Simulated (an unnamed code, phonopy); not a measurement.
Records of electronic-structure calculations.

```json
{"subject": "ZnSe (Stilleite, F-43m): a volume series of phonon spectra", "lattice_ang": [[0.0, 2.7837, 2.7837], [2.7837, 0.0, 2.7837], [2.7837, 2.7837, 0.0]], "atoms": [["Zn", 0.0, 0.0, 0.0], ["Se", 0.25, 0.25, 0.25]], "method": "DFT LDA, scalar-relativistic, plane waves, PAW; PAW set soft_1", "program": "unnamed code and phonopy 4.10.0", "settings_of_one_run": "cutoff 420 eV, 8×8×8 k-mesh, fixed occupations, search for lower states off, 4×4×4 q-mesh, PAW set soft 1", "cost": "14 runs, 15 min in all on 4 threads of Arm Neoverse V1, shared host (the runs of this entry)", "notes": "The program’s warnings: field response mesh resolution and phonon interpolation lacks quadrupole term. The log warns that the k-mesh is coarse for the response calculation and asks for a check on a denser one.", "results": {"volume_expansion_coefficient_at_300_k": "21.86 1e-6/K", "isothermal_bulk_modulus_at_300_k": "67.93 GPa", "c_p_at_300_k": "23.73 J/mol-atom/K", "grueneisen_parameter_at_300_k": "0.824", "mean_mode_grueneisen_parameter_at_300_k": "0.797"}}
```

[Logs are printed without paths, hosts, clocks, repeated set-up lines and the standing remarks that a program may print on its own settings, such as how far it seeks lower states.]

[Hosts, paths, dates, database ids (printed as entryN), source tags and the programs' standing remarks are cut or masked in the printed files.]

[A step with changed settings may run another functional than the one named; its input shows which.]
